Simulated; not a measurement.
# The valence band of KB3H8 as photoemission sees it, part 2 of 3

What would valence photoemission of KB3H8 look like, and what sets its shape?

DFT, r2SCAN, plane-wave PAW, default files, scalar-relativistic (the session's first sound run).

So far. Step 2 (The base run): At this level the gap is 6.19 eV on the path.

## (3) With RPBE

This step: DFT, RPBE, plane-wave PAW, default files, scalar-relativistic.

The run is repeated with RPBE on the same cell, to see how much the levels hang on the functional.

input.yaml reads:

```yaml
crystal:
  lattice:
    - [3.712815, -4.04043, 0.0]
    - [3.712815, 4.04043, 0.0]
    - [0.0, 0.0, 8.19595]
  atoms:
    - { symbol: K, position: [0.33002, 0.66998, 0.25] }
    - { symbol: K, position: [0.66998, 0.33002, 0.75] }
    - { symbol: B, position: [0.9107, 0.0893, 0.25] }
    - { symbol: B, position: [0.0893, 0.9107, 0.75] }
    - { symbol: B, position: [0.2787, 0.7213, 0.85961] }
    - { symbol: B, position: [0.7213, 0.2787, 0.35961] }
    - { symbol: B, position: [0.7213, 0.2787, 0.14039] }
    - { symbol: B, position: [0.2787, 0.7213, 0.64039] }
    - { symbol: H, position: [0.14493, 0.12893, 0.75] }
    - { symbol: H, position: [0.85507, 0.87107, 0.25] }
    - { symbol: H, position: [0.12893, 0.14493, 0.25] }
    - { symbol: H, position: [0.87107, 0.85507, 0.75] }
    - { symbol: H, position: [0.1356, 0.8644, 0.92314] }
    - { symbol: H, position: [0.8644, 0.1356, 0.42314] }
    - { symbol: H, position: [0.8644, 0.1356, 0.07686] }
    - { symbol: H, position: [0.1356, 0.8644, 0.57686] }
    - { symbol: H, position: [0.52231, 0.20131, 0.08919] }
    - { symbol: H, position: [0.47769, 0.79869, 0.58919] }
    - { symbol: H, position: [0.20131, 0.52231, 0.91081] }
    - { symbol: H, position: [0.79869, 0.47769, 0.41081] }
    - { symbol: H, position: [0.47769, 0.79869, 0.91081] }
    - { symbol: H, position: [0.52231, 0.20131, 0.41081] }
    - { symbol: H, position: [0.79869, 0.47769, 0.08919] }
    - { symbol: H, position: [0.20131, 0.52231, 0.58919] }
kpoints:
  mp_grid: { grid: [6, 6, 4] }
  band_path:
    path:
      - [[0.0, 0.0, 0.0], [-0.5, 0.5, 0.0], [-0.461102, 0.538898, 0.0]]
      - [[0.461102, 0.461102, 0.0], [0.0, 0.0, 0.0], [0.0, 0.0, 0.5], [0.461102, 0.461102, 0.5]]
      - [[-0.461102, 0.538898, 0.5], [-0.5, 0.5, 0.5], [-0.5, 0.5, 0.0]]
      - [[0.0, 0.0, 0.0], [0.0, 0.5, 0.0], [0.0, 0.5, 0.5]]
    npoints: 6
scf:
  occupations: { method: fermi_dirac, width: 0.05 }
  n_extra_bands: 40
hamiltonian:
  xc: rpbe
  pseudopotentials: { kind: paw }
output:
  forces: true
  stress: true
  dos:
    projected:
      site_lists:
        K1: [0, 1]
        B3: [2, 3]
        B5: [4, 5, 6, 7]
        H9: [8, 9, 10, 11]
        H13: [12, 13, 14, 15]
        H17: [16, 17, 18, 19, 20, 21, 22, 23]
    de: 0.05
    e_range: [-30, 12]
    nscf_kmesh: { grid: [10, 10, 6] }
  fatbands: true
```

Command:

```
$ dft run input.yaml --threads 2 --pin off --max-ram 4096MiB --backend cpu --events-out ev --progress --plain --runs-dir out
```

Numbers of over 12 decimals in the logs are rounded to 6 here.

The log of the run:

```text
[...]
Crystal: 24 atoms, lattice volume = 245.901 Å³
Basis set: ecut = 420 eV, 4799 PW (Γ), exchange–correlation on 80×80×120 points (8 copies of the dense FFT grid, shifted against one another)
Bands: 66, of which v1, the nominal top of the filled ones, is band 26 counted from 1 (25 counted from 0)
Symmetry: 8 space group operations
[...]
k-points: 39 of 144
[...]
SCF iter   1: F=—  HF=-4287.485953 eV  |F-HF|=—  |Δ(HF+E_count)|=         —  Δρ=4.28e-3  dr2=4.14e-2  ethr=1.77e-3  ⟨swp⟩=5.9  Hψ=12683  notcnv=0  defer=663
[...]
SCF iter   7: F=-4287.480381 eV  HF=-4287.480381 eV  |F-HF|=2.85e-9  |Δ(HF+E_count)|=   1.66e-8  Δρ=1.59e-6  dr2=1.13e-8  ethr=1.92e-10  ⟨swp⟩=14.2  Hψ=16604  notcnv=0
SCF 1 converged in 7 iterations: F = -4287.480381 eV  dr2 = 1.13e-8
[...]
NSCF: frozen V_eff on 58 k-points
[...]
SCF converged after 7 iterations
Free energy (F): -4287.480381 eV
[...]
Internal energy: -4287.480381 eV  (E = F + TS)
E sigma→0 (E₀):  -4287.480381 eV
Fermi energy:    2.281025 eV
[...]
--- Forces (eV/Å), atoms counted from 1 ---
  atom   1  K      0.00000000    -0.04589510     0.00000000
  atom   2  K      0.00000000     0.04589510     0.00000000
  atom   3  B      0.00000000    -0.16157465     0.00000000
  atom   4  B      0.00000000     0.16157465     0.00000000
  atom   5  B      0.00000000    -0.06749620     0.14704894
  atom   6  B     -0.00000000     0.06749620     0.14704894
  atom   7  B     -0.00000000     0.06749620    -0.14704894
  atom   8  B      0.00000000    -0.06749620    -0.14704894
  atom   9  H     -0.02559213    -0.03815549     0.00000000
  atom  10  H      0.02559213     0.03815549     0.00000000
  atom  11  H     -0.02559213     0.03815549     0.00000000
  atom  12  H      0.02559213    -0.03815549     0.00000000
  atom  13  H      0.00000000    -0.02179615    -0.00622765
  atom  14  H      0.00000000     0.02179615    -0.00622765
  atom  15  H      0.00000000     0.02179615     0.00622765
  atom  16  H      0.00000000    -0.02179615     0.00622765
  atom  17  H      0.03270812    -0.00761015     0.01099604
  atom  18  H     -0.03270812     0.00761015     0.01099604
  atom  19  H      0.03270812     0.00761015    -0.01099604
  atom  20  H     -0.03270812    -0.00761015    -0.01099604
  atom  21  H     -0.03270812     0.00761015    -0.01099604
  atom  22  H      0.03270812    -0.00761015    -0.01099604
  atom  23  H     -0.03270812    -0.00761015     0.01099604
  atom  24  H      0.03270812     0.00761015     0.01099604
  max |Σ_I F_I| component: 3.47e-18 eV/Å
--- Stress (GPa, compression-positive) ---
        1.344189       0.000000       0.000000
        0.000000       1.688558       0.000000
        0.000000       0.000000       1.830067
  P = ⅓ Tr σ = 1.6209 GPa (16.209 kbar)
--- Band table (eV; the first three rows and the last of 39) ---
  k-point 0: bands = [... 22 lower, -1.5175, -1.3090, -1.0444, -0.8940, 5.5631, 5.9546, 6.1606, 6.5643, ... 36 higher]
  k-point 1: bands = [... 22 lower, -1.3944, -1.2710, -1.0765, -0.9633, 5.6449, 6.1033, 6.1667, 6.3484, ... 36 higher]
  k-point 2: bands = [... 22 lower, -1.1711, -1.1711, -1.1547, -1.1547, 5.9346, 5.9346, 6.2746, 6.2746, ... 36 higher]
  k-point 38: bands = [... 22 lower, -1.0678, -1.0678, -0.9130, -0.9130, 5.2403, 5.2403, 6.7744, 6.7744, ... 36 higher]
```

The job ended after 97 s (2 threads of Arm Neoverse V1, shared host; peak memory 1.1 GiB; 3.2 min of CPU time).

Numbers from this step:

| Property | Result |
| --- | --- |
| free energy | -4287.4804 eV |
| Fermi energy | 2.281 eV |
| pressure | 1.621 GPa |
| gap on the k-mesh | 5.942 eV |
| share of occupied states in no projected shell | 0.0096 of the occupied states in the window |
| gap on the path | 5.942 eV |
| least direct gap on the path | 6.072 eV |

The electronic bands at the labelled points (eV, zero at the valence-band maximum; v1 is the highest filled band, c1 the lowest empty one):

| point | v4 | v3 | v2 | v1 | c1 | c2 |
| --- | --- | --- | --- | --- | --- | --- |
| Γ | -0.82 | -0.61 | -0.34 | -0.19 | 6.26 | 6.66 |
| halfway | -0.78 | -0.54 | -0.37 | -0.07 | 6.21 | 6.47 |
| Y | -0.47 | -0.37 | -0.27 | 0.00 | 6.07 | 6.31 |
| halfway | -0.48 | -0.37 | -0.27 | 0.00 | 6.07 | 6.32 |
| C0 | -0.49 | -0.37 | -0.28 | -0.01 | 6.08 | 6.34 |
| jump to Σ0 | -0.49 | -0.37 | -0.28 | -0.01 | 6.08 | 6.34 |
| halfway | -0.62 | -0.49 | -0.43 | -0.37 | 6.37 | 6.96 |
| Γ | -0.82 | -0.61 | -0.34 | -0.19 | 6.26 | 6.66 |
| halfway | -0.69 | -0.57 | -0.38 | -0.26 | 6.35 | 6.80 |
| Z | -0.47 | -0.47 | -0.45 | -0.45 | 6.64 | 6.64 |
| halfway | -0.73 | -0.73 | -0.20 | -0.20 | 6.68 | 6.68 |
| A0 | -0.37 | -0.37 | -0.22 | -0.22 | 5.96 | 5.96 |
| jump to E0 | -0.37 | -0.37 | -0.22 | -0.22 | 5.96 | 5.96 |
| halfway | -0.37 | -0.37 | -0.21 | -0.21 | 5.95 | 5.95 |
| T | -0.37 | -0.37 | -0.21 | -0.21 | 5.94 | 5.94 |
| halfway | -0.45 | -0.36 | -0.26 | -0.08 | 6.03 | 6.10 |
| Y | -0.47 | -0.37 | -0.27 | 0.00 | 6.07 | 6.31 |
| jump to Γ | -0.82 | -0.61 | -0.34 | -0.19 | 6.26 | 6.66 |
| halfway | -0.75 | -0.54 | -0.36 | -0.28 | 6.42 | 6.52 |
| S | -0.67 | -0.48 | -0.40 | -0.30 | 6.48 | 6.58 |
| halfway | -0.71 | -0.61 | -0.26 | -0.22 | 6.33 | 6.77 |
| R | -0.71 | -0.71 | -0.17 | -0.17 | 6.46 | 6.46 |

Of the projections kept (K s, K p, B s, B p, H s, not projected), the largest for each band there; the rest of the weight can lie on other orbitals:

| point | v4 | v3 | v2 | v1 | c1 | c2 |
| --- | --- | --- | --- | --- | --- | --- |
| Γ | H s 0.54 | B p 0.64 | B p 0.74 | H s 0.56 | H s 0.33 | B p 0.68 |
| Y | H s 0.54 | B p 0.62 | H s 0.53 | H s 0.53 | H s 0.42 | K s 0.44 |
| C0 | H s 0.53 | B p 0.61 | H s 0.52 | H s 0.53 | H s 0.43 | K s 0.43 |
| Σ0 | H s 0.53 | B p 0.61 | H s 0.52 | H s 0.53 | H s 0.43 | K s 0.43 |
| Γ | H s 0.54 | B p 0.64 | B p 0.74 | H s 0.56 | H s 0.33 | B p 0.68 |
| Z | B p 0.69 | B p 0.69 | H s 0.55 | H s 0.55 | B p 0.36 | B p 0.36 |

Maxima picked by a test of local sharpness, so broad peaks and shoulders can be missing; peaks within 0.45 eV of a curve's cut are left out. Valence peaks, by row:

| photon energy (eV) | binding energy (eV) | height (% of the maximum within 13 eV) | main shell | its share (%) |
| --- | --- | --- | --- | --- |
| 21.2 | 9.217 | 18.4 | H 1s | 50.71 |
| 21.2 | 6.067 | 29.68 | H 1s | 52.82 |
| 21.2 | 4.867 | 32.62 | H 1s | 54.13 |
| 21.2 | 2.867 | 43.35 | B 2p | 57.63 |
| 21.2 | 1.767 | 80.71 | B 2p | 49.22 |
| 21.2 | 0.3668 | 100 | B 2p | 54.54 |
| 100 | 11.62 | 100 | K 3p | 99.09 |
| 100 | 9.267 | 19.21 | B 2s | 59.23 |
| 100 | 6.067 | 13.54 | B 2s | 56.98 |
| 100 | 4.867 | 15.99 | B 2s | 64.26 |
| 100 | 2.867 | 9.811 | B 2p | 60.94 |
| 100 | 1.817 | 18.55 | B 2p | 51.17 |
| 100 | 0.3668 | 21.35 | B 2p | 61.14 |
| 400 | 11.62 | 100 | K 3p | 99.74 |
| 400 | 6.067 | 4.328 | B 2s | 63.82 |
| 400 | 4.867 | 4.938 | B 2s | 74.52 |
| 1487 | 11.62 | 100 | K 3p | 99.8 |
| 9252 | 11.62 | 100 | K 3p | 99.69 |
| 9252 | 6.067 | 4.42 | B 2s | 71.5 |
| 9252 | 4.867 | 5.263 | B 2s | 79.99 |

Spectra as before, but with a recipe of its own (widths, and in some runs the light), which changes peak heights and what is resolved: Gaussian 0.15 eV, Lorentzian 0.2 eV plus 0.08 times the binding energy, linear light, analyser at 54.7°, Fermi edge at 77 K; some photon energies differ too.

Side by side:

| quantity | this run | base run | difference |
| --- | --- | --- | --- |
| gap on the path (eV) | 5.9416 | 6.1904 | -0.249 |
| least direct gap on the path (eV) | 6.0718 | 6.3221 | -0.250 |
| gap on the k-mesh (eV) | 5.9416 | 6.1904 | -0.249 |

One result that differs is the gap on the k-mesh, 5.94 eV against 6.19 eV.

At this level the gap is 5.94 eV on the path.

## (4) With PBEsol

This step: DFT, PBEsol, plane-wave PAW, default files, scalar-relativistic.

The run is repeated with PBEsol on the same cell, to see how much the levels hang on the functional.

Edit input.yaml of step 3 so:

```diff
@@ -43,3 +43,3 @@
 hamiltonian:
-  xc: rpbe
+  xc: pbesol
   pseudopotentials: { kind: paw }
```

The log of the run:

```text
[...]
Crystal: 24 atoms, lattice volume = 245.901 Å³
Basis set: ecut = 420 eV, 4799 PW (Γ), exchange–correlation on 80×80×120 points (8 copies of the dense FFT grid, shifted against one another)
Bands: 66, of which v1, the nominal top of the filled ones, is band 26 counted from 1 (25 counted from 0)
Symmetry: 8 space group operations
[...]
k-points: 39 of 144
[...]
SCF iter   1: F=—  HF=-4203.361716 eV  |F-HF|=—  |Δ(HF+E_count)|=         —  Δρ=6.78e-3  dr2=8.24e-2  ethr=1.77e-3  ⟨swp⟩=6.0  Hψ=12768  notcnv=0  defer=621
[...]
SCF iter   7: F=-4203.338820 eV  HF=-4203.338820 eV  |F-HF|=1.03e-8  |Δ(HF+E_count)|=   3.07e-7  Δρ=1.72e-6  dr2=1.07e-8  ethr=1.92e-10  ⟨swp⟩=13.9  Hψ=17002  notcnv=0
SCF 1 converged in 7 iterations: F = -4203.338820 eV  dr2 = 1.07e-8
[...]
SCF converged after 7 iterations
Free energy (F): -4203.338820 eV
[...]
Internal energy: -4203.338820 eV  (E = F + TS)
E sigma→0 (E₀):  -4203.338820 eV
Fermi energy:    2.032876 eV
[...]
--- Forces (eV/Å), atoms counted from 1 ---
  atom   1  K      0.00000000    -0.06667662     0.00000000
  atom   2  K      0.00000000     0.06667662     0.00000000
  atom   3  B      0.00000000     0.26075881     0.00000000
  atom   4  B      0.00000000    -0.26075881     0.00000000
  atom   5  B      0.00000000     0.02820177    -0.20840180
  atom   6  B      0.00000000    -0.02820177    -0.20840180
  atom   7  B      0.00000000    -0.02820177     0.20840180
  atom   8  B      0.00000000     0.02820177     0.20840180
  atom   9  H      0.12912289     0.07411388     0.00000000
  atom  10  H     -0.12912289    -0.07411388     0.00000000
  atom  11  H      0.12912289    -0.07411388     0.00000000
  atom  12  H     -0.12912289     0.07411388     0.00000000
  atom  13  H      0.00000000     0.07471971     0.01940743
  atom  14  H     -0.00000000    -0.07471971     0.01940743
  atom  15  H     -0.00000000    -0.07471971    -0.01940743
  atom  16  H      0.00000000     0.07471971    -0.01940743
  atom  17  H     -0.11266521     0.03868835    -0.04505214
  atom  18  H      0.11266521    -0.03868835    -0.04505214
  atom  19  H     -0.11266521    -0.03868835     0.04505214
  atom  20  H      0.11266521     0.03868835     0.04505214
  atom  21  H      0.11266521    -0.03868835     0.04505214
  atom  22  H     -0.11266521     0.03868835     0.04505214
  atom  23  H      0.11266521     0.03868835    -0.04505214
  atom  24  H     -0.11266521    -0.03868835    -0.04505214
  max |Σ_I F_I| component: 5.55e-17 eV/Å
--- Stress (GPa, compression-positive) ---
        0.276889       0.000000       0.000000
        0.000000      -0.701222       0.000000
        0.000000       0.000000      -1.021888
  P = ⅓ Tr σ = -0.4821 GPa (-4.821 kbar)
--- Band table (eV; the first three rows and the last of 39) ---
  k-point 0: bands = [... 22 lower, -1.5998, -1.4560, -1.2043, -0.9212, 5.1754, 5.5337, 5.6212, 6.0940, ... 36 higher]
  k-point 1: bands = [... 22 lower, -1.4651, -1.4228, -1.2364, -0.9960, 5.2427, 5.6054, 5.6738, 5.9134, ... 36 higher]
  k-point 2: bands = [... 22 lower, -1.3297, -1.3297, -1.2039, -1.2039, 5.4777, 5.4777, 5.7949, 5.7949, ... 36 higher]
  k-point 38: bands = [... 22 lower, -1.2063, -1.2063, -0.9311, -0.9311, 4.7692, 4.7692, 6.2778, 6.2778, ... 36 higher]
```

Run time: 96 s. Hardware: 2 threads; peak memory 1.1 GiB; 3.2 min of CPU time.

This step gave:

* free energy: -4203.3388 eV
* Fermi energy: 2.033 eV
* pressure: -0.4821 GPa
* gap on the k-mesh: 5.487 eV
* share of occupied states in no projected shell: 0.0083 of the occupied states in the window
* gap on the path: 5.487 eV
* least direct gap on the path: 5.681 eV

Electronic bands along the path, in eV, zero at the valence-band maximum; v1 is the highest filled band, c1 the lowest empty one:

| point | v4 | v3 | v2 | v1 | c1 | c2 |
| --- | --- | --- | --- | --- | --- | --- |
| Γ | -0.88 | -0.74 | -0.49 | -0.20 | 5.89 | 6.25 |
| halfway | -0.81 | -0.67 | -0.51 | -0.08 | 5.78 | 6.04 |
| Y | -0.48 | -0.47 | -0.26 | 0.00 | 5.70 | 5.86 |
| halfway | -0.49 | -0.47 | -0.27 | 0.00 | 5.70 | 5.87 |
| C0 | -0.51 | -0.46 | -0.28 | -0.01 | 5.71 | 5.89 |
| jump to Σ0 | -0.51 | -0.46 | -0.28 | -0.01 | 5.71 | 5.89 |
| halfway | -0.67 | -0.60 | -0.51 | -0.47 | 6.04 | 6.57 |
| Γ | -0.88 | -0.74 | -0.49 | -0.20 | 5.89 | 6.25 |
| halfway | -0.75 | -0.70 | -0.52 | -0.28 | 5.96 | 6.32 |
| Z | -0.61 | -0.61 | -0.49 | -0.49 | 6.20 | 6.20 |
| halfway | -0.83 | -0.83 | -0.27 | -0.27 | 6.30 | 6.30 |
| A0 | -0.49 | -0.49 | -0.22 | -0.22 | 5.51 | 5.51 |
| jump to E0 | -0.49 | -0.49 | -0.22 | -0.22 | 5.51 | 5.51 |
| halfway | -0.49 | -0.49 | -0.22 | -0.22 | 5.49 | 5.49 |
| T | -0.49 | -0.49 | -0.21 | -0.21 | 5.49 | 5.49 |
| halfway | -0.52 | -0.47 | -0.26 | -0.09 | 5.62 | 5.64 |
| Y | -0.48 | -0.47 | -0.26 | 0.00 | 5.70 | 5.86 |
| jump to Γ | -0.88 | -0.74 | -0.49 | -0.20 | 5.89 | 6.25 |
| halfway | -0.81 | -0.67 | -0.50 | -0.30 | 6.07 | 6.09 |
| S | -0.72 | -0.59 | -0.43 | -0.40 | 6.05 | 6.26 |
| halfway | -0.77 | -0.70 | -0.32 | -0.30 | 5.92 | 6.33 |
| R | -0.78 | -0.78 | -0.23 | -0.23 | 6.04 | 6.04 |

Of the projections kept (K s, K p, B s, B p, H s, not projected), the largest for each band there; the rest of the weight can lie on other orbitals:

| point | v4 | v3 | v2 | v1 | c1 | c2 |
| --- | --- | --- | --- | --- | --- | --- |
| Γ | H s 0.53 | B p 0.64 | B p 0.75 | H s 0.55 | B p 0.29 | B p 0.66 |
| Y | B p 0.61 | H s 0.53 | H s 0.52 | H s 0.52 | H s 0.41 | K s 0.48 |
| C0 | B p 0.53 | B p 0.55 | H s 0.51 | H s 0.52 | H s 0.41 | K s 0.47 |
| Σ0 | B p 0.53 | B p 0.55 | H s 0.51 | H s 0.52 | H s 0.41 | K s 0.47 |
| Γ | H s 0.53 | B p 0.64 | B p 0.75 | H s 0.55 | B p 0.29 | B p 0.66 |
| Z | B p 0.70 | B p 0.70 | H s 0.54 | H s 0.54 | K s 0.36 | K s 0.36 |

Side by side:

| quantity | this run | base run | difference |
| --- | --- | --- | --- |
| gap on the path (eV) | 5.4869 | 6.1904 | -0.704 |
| least direct gap on the path (eV) | 5.6806 | 6.3221 | -0.641 |
| gap on the k-mesh (eV) | 5.4869 | 6.1904 | -0.704 |

One result that differs is the gap on the k-mesh, 5.49 eV against 6.19 eV.

At this level the gap is 5.49 eV on the path.

[end of part 2 of 3]

[Logs are printed without paths, hosts, clocks, repeated set-up lines and the standing remarks that a program may print on its own settings, such as how far it seeks lower states.]

[Hosts, paths, dates, database ids (printed as entryN), source tags and the programs' standing remarks are cut or masked in the printed files.]

[Maps of the electrostatic potential energy from the program leave out the sawtooth potential of an applied field or a dipole correction, so their vacuum need not be flat; work functions include it.]

[Peak lists hold at most the 14 tallest peaks of each spectrum; further lines can be left out.]
